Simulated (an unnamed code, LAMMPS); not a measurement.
# Molecular dynamics of (K,Na)Cl at 900 K with crystalline order left by the classical run (76 atoms)

How do the atoms of (K,Na)Cl at 900 K with crystalline order left by the classical run (76 atoms) move, and what local order do they keep?

Method: Kohn-Sham DFT, PBE, PAW (set soft_2), plane waves, in the unnamed code.

**1. The starting structure**

The cell holds 76 atoms: 21 K, 17 Na and 38 Cl. Its edges and angles: a = 13.595 Å, b = 13.595 Å, c = 13.595 Å, α = 90.0°, β = 90.0°, γ = 90.0°. 76 atoms (21 K, 17 Na, 38 Cl) placed at random at 1.69 g/cm³, melted at 1800 K for 10 ps at fixed volume with the Lennard-Jones and Coulomb ion parameters for SPC/E (Joung and Cheatham, J. Phys. Chem. B 112, 9020 (2008)), full charges. Snapshot at the end of a hold of 20 ps at 900 K and fixed volume.

What the set-up can't give: The starting topology of bonds comes from the classical model, and needn't be the one that DFT or experiment would give. The ion parameters were fitted for water, not for melts, so the starting structure of this cell may lie well off the real melt's. The Brillouin zone is sampled at Γ only, in a cell whose shortest periodic width is 14 Å.

**2. The classical run that made the cell**

A classical potential makes the cell.

This step: classical MD, Lennard-Jones and Coulomb ion parameters for SPC/E (Joung and Cheatham, J. Phys. Chem. B 112, 9020 (2008)), full charges (LAMMPS 22 Jul 2025 - Update 4).

Contents of in.lmp:

```
# melt-quench of K21Na17Cl38
units metal
atom_style charge
boundary p p p
region box block 0 13.5954 0 13.5954 0 13.5954
create_box 3 box
mass 1 39.0983   # K
mass 2 22.9898   # Na
mass 3 35.4500   # Cl
create_atoms 1 random 21 330979 NULL overlap 2.2 maxtry 2000
create_atoms 2 random 17 330986 NULL overlap 2.2 maxtry 2000
create_atoms 3 random 38 330993 NULL overlap 2.2 maxtry 2000
pair_style lj/cut/coul/long 9.0
pair_modify mix arithmetic tail yes
pair_coeff 1 1 0.018634 2.8384   # K
pair_coeff 2 2 0.015292 2.1595   # Na
pair_coeff 3 3 0.000554 4.8305   # Cl
set type 1 charge 1
set type 2 charge 1
set type 3 charge -1
kspace_style pppm 1.0e-4
neigh_modify delay 0 every 1 check yes
thermo_style custom step time temp pe press density
thermo_modify norm yes
timestep 0.002
thermo 100
min_style cg
minimize 1e-4 1e-4 200 2000
reset_timestep 0
velocity all create 1800 330980 mom yes dist gaussian
fix lim all nve/limit 0.05
fix lan all langevin 1800 1800 0.2 330981 zero yes
thermo 500
run 1000 post no
# [... 10 lines left out ...]
compute msd all msd com yes
thermo 2500
fix md all nvt temp 900 900 0.2
run 10000 post no
print "== T900: mean square displacement over the hold $(c_msd[4]:%.2f) A^2"
unfix md
uncompute msd
write_dump all custom T900.dump id type xs ys zs modify sort id
```

Run with:

```
$ lmp -in in.lmp -log none -nocite
```

Numbers of over 12 decimals in the logs are rounded to 6 here.

The program printed:

```text
LAMMPS (22 Jul 2025 - Update 4)
Created orthogonal box = (0 0 0) to (13.5954 13.5954 13.5954)
Created 21 atoms
Created 17 atoms
Created 38 atoms
PPPM initialization ...
  G vector (1/distance) = 0.3062376
  grid = 9 9 9
  estimated relative force accuracy = 8.2251706e-05
   Step          Time           Temp          PotEng         Press         Density
         0   0              0              1.232906       507814.12      1.6909931
        82   0.164          0             -3.7231806      2054.7626      1.6909931
82 steps with 76 atoms
Minimization stats:
  Stopping criterion = energy tolerance
[... 18 lines left out ...]
5000 steps with 76 atoms
   Step          Time           Temp          PotEng         Press         Density
[... 5 lines left out ...]
2500 steps with 76 atoms
   Step          Time           Temp          PotEng         Press         Density
[... 2 lines left out ...]
     12500   25             974.82063     -3.7075792     -8018.6644      1.6909931
     15000   30             891.04662     -3.6966236     -3935.9909      1.6909931
     17500   35             903.32868     -3.6966448     -5754.8333      1.6909931
     18500   37             955.471       -3.6929619     -6950.6518      1.6909931
10000 steps with 76 atoms
== T900: mean square displacement over the hold 1.08 A^2
```

**3. Dynamics at 900 K**

A Nosé–Hoover thermostat steers the temperature while disturbing the dynamics little. The time step is 2.0 fs.

Contents of input.yaml:

```yaml
crystal:
  lattice:
    - [13.5954, 0.0, 0.0]
    - [0.0, 13.5954, 0.0]
    - [0.0, 0.0, 13.5954]
  atoms:
    - { symbol: K, position: [0.93054, 0.00948, 0.39777] }
    - { symbol: K, position: [0.69758, 0.05691, 0.21558] }
    - { symbol: K, position: [0.47019, 0.74282, 0.65904] }
    - { symbol: K, position: [0.70156, 0.35966, 0.03446] }
    - { symbol: K, position: [0.16322, 0.26169, 0.91776] }
    - { symbol: K, position: [0.05762, 0.43644, 0.48638] }
    - { symbol: K, position: [0.60266, 0.89722, 0.99679] }
    - { symbol: K, position: [0.84195, 0.08817, 0.9511] }
    - { symbol: K, position: [0.37107, 0.57822, 0.40317] }
    - { symbol: K, position: [0.2013, 0.59403, 0.76044] }
    - { symbol: K, position: [0.00815, 0.84474, 0.84574] }
    - { symbol: K, position: [0.14186, 0.00455, 0.11556] }
    - { symbol: K, position: [0.55086, 0.60419, 0.1773] }
    - { symbol: K, position: [0.12821, 0.69302, 0.24555] }
    - { symbol: K, position: [0.0131, 0.55007, 0.99518] }
    - { symbol: K, position: [0.78554, 0.49366, 0.29586] }
    - { symbol: K, position: [0.53546, 0.30699, 0.37631] }
    - { symbol: K, position: [0.99502, 0.25766, 0.24469] }
    - { symbol: K, position: [0.65065, 0.49013, 0.60393] }
    - { symbol: K, position: [0.76396, 0.66325, 0.8516] }
    - { symbol: K, position: [0.81338, 0.78226, 0.18598] }
    - { symbol: Na, position: [0.18552, 0.84722, 0.55005] }
    - { symbol: Na, position: [0.33457, 0.32061, 0.6005] }
    - { symbol: Na, position: [0.91946, 0.35867, 0.72928] }
    - { symbol: Na, position: [0.28976, 0.41788, 0.18649] }
    - { symbol: Na, position: [0.60322, 0.78828, 0.40934] }
    - { symbol: Na, position: [0.47329, 0.05756, 0.50178] }
    - { symbol: Na, position: [0.22502, 0.16001, 0.3741] }
    - { symbol: Na, position: [0.45474, 0.18225, 0.08466] }
    - { symbol: Na, position: [0.32785, 0.725, 0.00457] }
    - { symbol: Na, position: [0.73398, 0.96802, 0.63925] }
    - { symbol: Na, position: [0.30836, 0.99842, 0.81965] }
    - { symbol: Na, position: [0.79607, 0.23072, 0.53987] }
    - { symbol: Na, position: [0.37642, 0.90372, 0.25326] }
    - { symbol: Na, position: [0.60453, 0.21327, 0.78063] }
    - { symbol: Na, position: [0.07946, 0.11163, 0.67128] }
    - { symbol: Na, position: [0.4711, 0.49093, 0.88886] }
    - { symbol: Na, position: [0.92525, 0.70971, 0.55704] }
    - { symbol: Cl, position: [0.21011, 0.21889, 0.1695] }
    - { symbol: Cl, position: [0.00816, 0.90884, 0.58412] }
    - { symbol: Cl, position: [0.48414, 0.40105, 0.11712] }
    - { symbol: Cl, position: [0.15278, 0.3337, 0.67939] }
    - { symbol: Cl, position: [0.84299, 0.46038, 0.5068] }
    - { symbol: Cl, position: [0.42401, 0.50896, 0.68674] }
    - { symbol: Cl, position: [0.69692, 0.76762, 0.62724] }
    - { symbol: Cl, position: [0.3769, 0.96435, 0.05934] }
    - { symbol: Cl, position: [0.41222, 0.8017, 0.45732] }
    - { symbol: Cl, position: [0.91753, 0.01922, 0.16144] }
    - { symbol: Cl, position: [0.5232, 0.98515, 0.70076] }
    - { symbol: Cl, position: [0.23249, 0.81887, 0.76612] }
    - { symbol: Cl, position: [0.09712, 0.05802, 0.88613] }
    - { symbol: Cl, position: [0.72464, 0.41347, 0.79251] }
    - { symbol: Cl, position: [0.59812, 0.83193, 0.22296] }
    - { symbol: Cl, position: [0.05602, 0.77225, 0.04964] }
    - { symbol: Cl, position: [0.33211, 0.63887, 0.20453] }
    - { symbol: Cl, position: [0.03354, 0.4731, 0.24736] }
    - { symbol: Cl, position: [0.7559, 0.27177, 0.22364] }
    - { symbol: Cl, position: [0.96177, 0.62344, 0.75764] }
    - { symbol: Cl, position: [0.8038, 0.86323, 0.94015] }
    - { symbol: Cl, position: [0.77996, 0.58813, 0.09287] }
    - { symbol: Cl, position: [0.2744, 0.11472, 0.5912] }
    - { symbol: Cl, position: [0.84335, 0.79316, 0.38758] }
    - { symbol: Cl, position: [0.16021, 0.64837, 0.51809] }
    - { symbol: Cl, position: [0.00313, 0.22339, 0.47349] }
    - { symbol: Cl, position: [0.27731, 0.35461, 0.39828] }
    - { symbol: Cl, position: [0.42634, 0.27506, 0.85361] }
    - { symbol: Cl, position: [0.86159, 0.16181, 0.71964] }
    - { symbol: Cl, position: [0.61511, 0.12266, 0.98512] }
    - { symbol: Cl, position: [0.59223, 0.55123, 0.39152] }
    - { symbol: Cl, position: [0.25227, 0.53098, 0.97515] }
    - { symbol: Cl, position: [0.93825, 0.32267, 0.98474] }
    - { symbol: Cl, position: [0.53174, 0.24895, 0.58881] }
    - { symbol: Cl, position: [0.45898, 0.10566, 0.31059] }
    - { symbol: Cl, position: [0.53666, 0.67915, 0.9507] }
    - { symbol: Cl, position: [0.72221, 0.05074, 0.45443] }
    - { symbol: Cl, position: [0.16819, 0.96573, 0.31761] }
kpoints:
  mp_grid: { grid: [1, 1, 1] }
hamiltonian:
  xc: pbe
scf:
  occupations: { method: fermi_dirac, width: 0.078 }
output:
  forces: true
md:
  timestep: 2.0
  n_steps: 94
  ensemble: nvt_nose_hoover
  temperature: 900
  initial_velocities: maxwell_boltzmann
  seed: 1215
```

Run with:

```
$ dft run input.yaml --threads 4 --pin off --max-ram 8192MiB --backend cpu --events-out ev --progress --plain --runs-dir out
```

The program printed:

```text
Warning: md: disabling space-group detection — thermal motion breaks the input geometry's symmetry, so no spatial operation reduces the k-mesh or symmetrises the density; time reversal is kept, so that k and −k are solved as one point where they differ and the mesh holds both, and exact exchange and, on two spinor components, a DFT+U term hold to it where the run has them: [...]
Engine: dft, x86_64-unknown-linux-gnu
Pseudopotentials: kind: paw
Pseudopotential: K, paw, valence charge 9, recommended cutoff 420 eV (normal), K.paw
Pseudopotential: Na, paw, valence charge 9, recommended cutoff 420 eV (normal), Na.paw
Pseudopotential: Cl, paw, valence charge 7, recommended cutoff 420 eV (normal), Cl.paw
Functional definition: PBE
  parameter kappa = 0.804
  parameter beta = 0.066725
  exchange = pbe_x(kappa = kappa, mu = beta*pi^2/3)
  correlation = pbe_c(beta = beta)
Crystal: 76 atoms, lattice volume = 2512.904 Å³
Basis set: ecut = 420 eV, 49173 PW (Γ), exchange–correlation on 192×192×192 points (8 copies of the dense FFT grid, shifted against one another)
Bands: 380, of which v1, the nominal top of the filled ones, is band 304 counted from 1 (303 counted from 0)
Symmetry: 1 space group operations
k-points: 1
Non-local potential: K, projectors of the file, l = 0: 3, l = 1: 2, l = 2: 2
Non-local potential: Na, projectors of the file, l = 0: 3, l = 1: 2, l = 2: 1
Non-local potential: Cl, projectors of the file, l = 0: 2, l = 1: 2, l = 2: 2
PAW form: soft (Blöchl's): semilocal exchange-correlation on the pseudo side does not see the compensation charge
PAW one-centre angular grid: K, 110 points (default); XC on 64 Gauss nodes
PAW one-centre angular grid: Na, 110 points (default); XC on 64 Gauss nodes
PAW one-centre angular grid: Cl, 110 points (default); XC on 64 Gauss nodes
Initial density: superposition of atomic densities (neutral atoms: chi_scale 0, normalization atom), corrected by the library's trained network
Initial wavefunctions: pseudopotential atomic-orbital guess
Functional: x = pbe(κ = 0.804, μ = 0.219515), c = pbe(β = 0.066725)
SCF iter   1: F=—  HF=-98718.085439 eV  |F-HF|=—  |Δ(HF+E_count)|=         —  Δρ=5.01e-4  dr2=3.22e-2  ethr=1.77e-3  ⟨swp⟩=6.0  Hψ=1620  notcnv=0  defer=52
preconditioner: auto → Resta (q_TF=auto, 2.154 Å⁻¹)  ε∞=2.4  [insulator: Δε(μ)=3.512 eV  Ē_g=12.861 eV  σ=0.078 eV  W_gap=1.00  n_scr=436 (ndim 8)  ℏωp=15.4 eV  f_vac=0.164  D(μ)=0.00/eV (n_scr^D=0)  ε∞_Penn≈2.4]
SCF iter   2: F=—  HF=-98718.072851 eV  |F-HF|=—  |Δ(HF+E_count)|=   1.26e-2  Δρ=2.41e-4  dr2=7.07e-3  ethr=5.29e-6  ⟨swp⟩=2.0  Hψ=738  notcnv=0  defer=52
SCF iter   3: F=—  HF=-98718.071682 eV  |F-HF|=—  |Δ(HF+E_count)|=   1.17e-3  Δρ=9.33e-5  dr2=8.03e-4  ethr=1.16e-6  ⟨swp⟩=2.0  Hψ=488  notcnv=0  defer=52
SCF iter   4: F=—  HF=-98718.071702 eV  |F-HF|=—  |Δ(HF+E_count)|=   1.95e-5  Δρ=2.77e-5  dr2=2.86e-5  ethr=1.32e-7  ⟨swp⟩=2.0  Hψ=493  notcnv=0  defer=52
SCF iter   5: F=—  HF=-98718.071979 eV  |F-HF|=—  |Δ(HF+E_count)|=   2.78e-4  Δρ=9.32e-6  dr2=2.65e-6  ethr=4.70e-9  ⟨swp⟩=2.0  Hψ=681  notcnv=0  defer=52
SCF iter   6: F=—  HF=-98718.071980 eV  |F-HF|=—  |Δ(HF+E_count)|=   1.00e-6  Δρ=2.13e-6  dr2=1.36e-7  ethr=4.37e-10  ⟨swp⟩=2.0  Hψ=616  notcnv=0  defer=52
SCF iter   7: F=-98718.071980 eV  HF=-98718.071980 eV  |F-HF|=5.73e-9  |Δ(HF+E_count)|=   2.39e-7  Δρ=6.25e-7  dr2=1.20e-8  ethr=1.25e-11  ⟨swp⟩=3.0  Hψ=992  notcnv=0
SCF 1 converged in 7 iterations: F = -98718.071980 eV  dr2 = 1.20e-8
  greatest PAW one-centre occupation: 0.999 electrons in one spin orbital (limit 2), on the Na atom at site 25 (counted from 0), in its partial waves of l = 0
md step     0: t =     0.00 fs  T =   900.0 K  F+E_penalty+E_count = -98718.07198032 eV  E_kin = 8.725050 eV  conserved = -98709.34693039 eV  (7 SCF iters)
[... from here on, the SCF cycles and remarks between the steps are left out ...]
md step     1: t =     2.00 fs  T =   893.0 K  F+E_penalty+E_count = -98718.00422039 eV  E_kin = 8.657406 eV  conserved = -98709.34682113 eV  (7 SCF iters)
md step     2: t =     4.00 fs  T =   884.4 K  F+E_penalty+E_count = -98717.92035776 eV  E_kin = 8.573732 eV  conserved = -98709.34669445 eV  (7 SCF iters)
md step     3: t =     6.00 fs  T =   874.3 K  F+E_penalty+E_count = -98717.82238114 eV  E_kin = 8.476080 eV  conserved = -98709.34655008 eV  (6 SCF iters)
md step     4: t =     8.00 fs  T =   863.0 K  F+E_penalty+E_count = -98717.71253562 eV  E_kin = 8.366760 eV  conserved = -98709.34639599 eV  (6 SCF iters)
md step     5: t =    10.00 fs  T =   850.8 K  F+E_penalty+E_count = -98717.59327097 eV  E_kin = 8.248299 eV  conserved = -98709.34623458 eV  (3 SCF iters)
md step     6: t =    12.00 fs  T =   837.9 K  F+E_penalty+E_count = -98717.46717457 eV  E_kin = 8.123360 eV  conserved = -98709.34606889 eV  (3 SCF iters)
md step     7: t =    14.00 fs  T =   824.7 K  F+E_penalty+E_count = -98717.33689273 eV  E_kin = 7.994663 eV  conserved = -98709.34590765 eV  (3 SCF iters)
md step     8: t =    16.00 fs  T =   811.3 K  F+E_penalty+E_count = -98717.20504359 eV  E_kin = 7.864904 eV  conserved = -98709.34575448 eV  (3 SCF iters)
md step     9: t =    18.00 fs  T =   798.0 K  F+E_penalty+E_count = -98717.07412920 eV  E_kin = 7.736652 eV  conserved = -98709.34561926 eV  (2 SCF iters)
md step    10: t =    20.00 fs  T =   785.2 K  F+E_penalty+E_count = -98716.94645281 eV  E_kin = 7.612285 eV  conserved = -98709.34550212 eV  (6 SCF iters)
md step    11: t =    22.00 fs  T =   773.0 K  F+E_penalty+E_count = -98716.82404948 eV  E_kin = 7.493909 eV  conserved = -98709.34540007 eV  (3 SCF iters)
md step    12: t =    24.00 fs  T =   761.6 K  F+E_penalty+E_count = -98716.70863820 eV  E_kin = 7.383303 eV  conserved = -98709.34531978 eV  (3 SCF iters)
md step    13: t =    26.00 fs  T =   751.1 K  F+E_penalty+E_count = -98716.60159868 eV  E_kin = 7.281901 eV  conserved = -98709.34526458 eV  (3 SCF iters)
md step    14: t =    28.00 fs  T =   741.7 K  F+E_penalty+E_count = -98716.50397495 eV  E_kin = 7.190810 eV  conserved = -98709.34523008 eV  (3 SCF iters)
md step    15: t =    30.00 fs  T =   733.5 K  F+E_penalty+E_count = -98716.41650457 eV  E_kin = 7.110824 eV  conserved = -98709.34521064 eV  (3 SCF iters)
md step    16: t =    32.00 fs  T =   726.4 K  F+E_penalty+E_count = -98716.33966768 eV  E_kin = 7.042477 eV  conserved = -98709.34520205 eV  (3 SCF iters)
md step    17: t =    34.00 fs  T =   720.6 K  F+E_penalty+E_count = -98716.27374890 eV  E_kin = 6.986103 eV  conserved = -98709.34520230 eV  (3 SCF iters)
md step    18: t =    36.00 fs  T =   716.1 K  F+E_penalty+E_count = -98716.21890297 eV  E_kin = 6.941905 eV  conserved = -98709.34520812 eV  (3 SCF iters)
md step    19: t =    38.00 fs  T =   712.8 K  F+E_penalty+E_count = -98716.17521525 eV  E_kin = 6.910017 eV  conserved = -98709.34521359 eV  (2 SCF iters)
md step    20: t =    40.00 fs  T =   710.8 K  F+E_penalty+E_count = -98716.14274948 eV  E_kin = 6.890548 eV  conserved = -98709.34521579 eV  (6 SCF iters)
md step    21: t =    42.00 fs  T =   710.1 K  F+E_penalty+E_count = -98716.12157692 eV  E_kin = 6.883613 eV  conserved = -98709.34521290 eV  (3 SCF iters)
md step    22: t =    44.00 fs  T =   710.6 K  F+E_penalty+E_count = -98716.11178295 eV  E_kin = 6.889334 eV  conserved = -98709.34520782 eV  (3 SCF iters)
md step    23: t =    46.00 fs  T =   712.6 K  F+E_penalty+E_count = -98716.11345073 eV  E_kin = 6.907830 eV  conserved = -98709.34520586 eV  (3 SCF iters)
[...]
md step    87: t =   174.00 fs  T =   849.1 K  F+E_penalty+E_count = -98715.41865116 eV  E_kin = 8.231595 eV  conserved = -98709.34552594 eV  (3 SCF iters)
md step    88: t =   176.00 fs  T =   857.5 K  F+E_penalty+E_count = -98715.47299861 eV  E_kin = 8.312701 eV  conserved = -98709.34559730 eV  (3 SCF iters)
md step    89: t =   178.00 fs  T =   865.7 K  F+E_penalty+E_count = -98715.52660423 eV  E_kin = 8.392696 eV  conserved = -98709.34567084 eV  (3 SCF iters)
md step    90: t =   180.00 fs  T =   873.7 K  F+E_penalty+E_count = -98715.57833453 eV  E_kin = 8.470371 eV  conserved = -98709.34574725 eV  (6 SCF iters)
md step    91: t =   182.00 fs  T =   881.4 K  F+E_penalty+E_count = -98715.62702687 eV  E_kin = 8.544496 eV  conserved = -98709.34582105 eV  (3 SCF iters)
md step    92: t =   184.00 fs  T =   888.5 K  F+E_penalty+E_count = -98715.67148764 eV  E_kin = 8.613803 eV  conserved = -98709.34589703 eV  (3 SCF iters)
md step    93: t =   186.00 fs  T =   895.0 K  F+E_penalty+E_count = -98715.71051302 eV  E_kin = 8.677021 eV  conserved = -98709.34597564 eV  (3 SCF iters)
md step    94: t =   188.00 fs  T =   900.8 K  F+E_penalty+E_count = -98715.74294155 eV  E_kin = 8.732939 eV  conserved = -98709.34604572 eV  (6 SCF iters)
SCF converged after 6 iterations
Free energy (F): -98715.742942 eV
Harris-Foulkes:  -98715.742941 eV  (|F-HF|=7.72e-8)
Internal energy: -98715.742942 eV  (E = F + TS)
E sigma→0 (E₀):  -98715.742942 eV
Fermi energy:    2.466190 eV
--- Per-component energies (eV) ---
  E_band       = -7574.156582
  E_kinetic    = 13522.423773
  E_local      = -50898.135024  (includes V_loc(G=0)·N_el)
  E_nonlocal   = 3300.897403
  E_hartree    = 18321.418228
  E_xc         = -7593.406182
  E_vxc        = -8977.110354  (∫ρ·V_xc dr)
  E_paw        = -45946.290368  (= ΣΔE_a)
  E_vpaw       = -1165.071553  (= ΣTr[D̂ρ^β])
  E_aug_tail   = 0.002793  (compensation charges beyond the density's cutoff)
  E_ewald      = -29422.653564
  E_smearing   = -0.000000  (= −TS)
  E_closure    = 0.000000  (closes the sum)
  Σ components = -98715.742942   (vs F -98715.742942, Δ=0.00e0)
--- Forces (eV/Å), atoms counted from 1 ---
  atom   1  K     -0.21414014     0.25163400     0.01320088
  atom   2  K      0.51891881     0.14918835    -0.09492491
  atom   3  K     -0.43446477    -0.26626229    -0.58475767
  atom   4  K     -0.10772404     0.10086100    -0.00732608
  atom   5  K     -0.44164720    -0.03818368    -0.93794008
  atom   6  K      0.25634110    -0.15889664    -0.08190203
  atom   7  K      0.43364306     0.28842003    -0.06284094
  atom   8  K     -0.06706620     0.39980912     0.13966261
  atom   9  K     -0.30168392    -0.15316713    -0.20821605
  atom  10  K     -0.59667582     0.20588537    -0.10663478
  atom  11  K      0.18481770    -0.16681135     0.50133827
  atom  12  K      0.34012833     0.27033139     0.02197522
  atom  13  K      0.30551562    -0.50073258     0.38492100
  atom  14  K      0.61910686    -0.43036216    -0.43852411
[...]
atom  75  Cl     0.38962611     0.01518398    -0.04333111
  atom  76  Cl     0.07520299     0.55313825    -0.66762482
  max |Σ_I F_I| component: 1.24e-4 eV/Å
--- MD trajectory: 94 steps, t = 0.0 → 188.0 fs ---
  final state: T = 900.8 K   F+E_penalty+E_count = -98715.74294155 eV   E_kin = 8.732939 eV
  conserved energy: peak-to-peak 2.133e-3 eV (2.807e-5 eV/atom) over 188.0 fs
```

Run time: 15 min. Hardware: 4 threads of AMD EPYC 7R43, shared host; peak memory 3.1 GiB.

The column dr2 measures how far the density is from self-consistency, as an energy; F and HF (Harris–Foulkes) agree once it is small.

The program notes that it switched symmetry off.

Rows from the run:

```csv
time (fs),T (K),potential (meV/atom),conserved (meV/atom)
0.0,900,0.0,0.00
12.0,838,8.0,0.01
26.0,751,19.3,0.02
38.0,713,25.0,0.02
50.0,720,25.3,0.02
62.0,773,20.5,0.02
76.0,858,12.8,0.01
88.0,911,9.2,0.01
100.0,950,7.4,0.01
112.0,948,10.7,0.00
126.0,872,23.4,0.02
138.0,808,33.7,0.03
150.0,785,38.8,0.03
162.0,804,38.6,0.02
176.0,857,34.2,0.02
188.0,901,30.6,0.01
```

Mean square displacement from the first frame to the last: K 0.98 Å², Na 0.81 Å², Cl 0.82 Å².

(Continued in part 2 of 2.)

[Logs are printed without paths, hosts, clocks, repeated set-up lines and the standing remarks that a program may print on its own settings, such as how far it seeks lower states.]

[Hosts, paths, dates, database ids (printed as entryN), source tags and the programs' standing remarks are cut or masked in the printed files.]
